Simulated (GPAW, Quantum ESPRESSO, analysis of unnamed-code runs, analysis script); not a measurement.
Entries from a set of simulations; values are calculated unless marked as measured.

## AlP (F-43m):Ge_Al, transition levels from a 54-atom cell (Quantum ESPRESSO)

The cell holds 54 atoms: 26 Al, 27 P and 1 Ge. Its edges and angles: a = 11.598 Å, b = 11.598 Å, c = 11.598 Å, α = 60.0°, β = 60.0°, γ = 60.0°. It derives from AlP (space group F-43m). Nearest the centre at fractional (0.333, 0.667, 0.667): Ge35 at 0.02 Å, P36 at 2.38 Å, P18 at 2.41 Å, P30 at 2.41 Å, P34 at 2.41 Å, Al31 at 3.87 Å, Al23 at 3.87 Å, Al53 at 3.87 Å.

- method: Quantum ESPRESSO plane-wave DFT, PBEsol, GBRV 1.5 PBEsol potentials; relaxation of all atoms of a defect supercell (and 4 further levels or steps)
- program: Quantum ESPRESSO 7.5 and analysis script
- settings of one run: k points one point (1/4, 1/4, 1/4), cutoff 544.228 eV, 118 bands, valence P: 5.0, Ge: 14.0, Al: 3.0 e, potential kinds P: us, Ge: us, Al: us, pp set GBRV 1.5 PBEsol, ecut scale 0.9, cell from relaxed with Quantum ESPRESSO at this level in an earlier run
- cost: 4 runs, 35 min in all on 8 MPI ranks of Arm Neoverse V1, shared host (the runs of this entry)
- notes: The program’s warnings: negative rho and the system is metallic, specify occupations. Of the steps between neighbouring charges, (+1/0) (1.48 eV) lies outside the gap. Where such a step puts a carrier into a host band, it costs more at these k-points than at the band edge (no band-filling term is applied), and its value means little; where the carrier stays bound, the too small gap or a large relaxation puts the step outside. Keep in mind: PBEsol makes the gap too small and tends to spread out bound carriers; force components of up to 0.22 eV/Å remain in a run at the final settings.
- gap of the host: 1.45 eV
- formation energy at charge plus 1, Fermi level at the valence top, the exchanged atoms from their elements: 0.38 eV

With Quantum ESPRESSO, Ge_Al has no stable level inside the gap between charges 0 and +1, with (+1/0) at 1.48 (just past the conduction bottom) eV from the valence top, in a gap of 1.45 eV (charges 0 to +1 were run). The largest correction, 0.246 eV at charge +1, is 0.186 eV from the point charge and 0.059 eV from the shift.

[Hosts, paths, dates, database ids (printed as entryN), source tags and the programs' standing remarks are cut or masked in the printed files.]
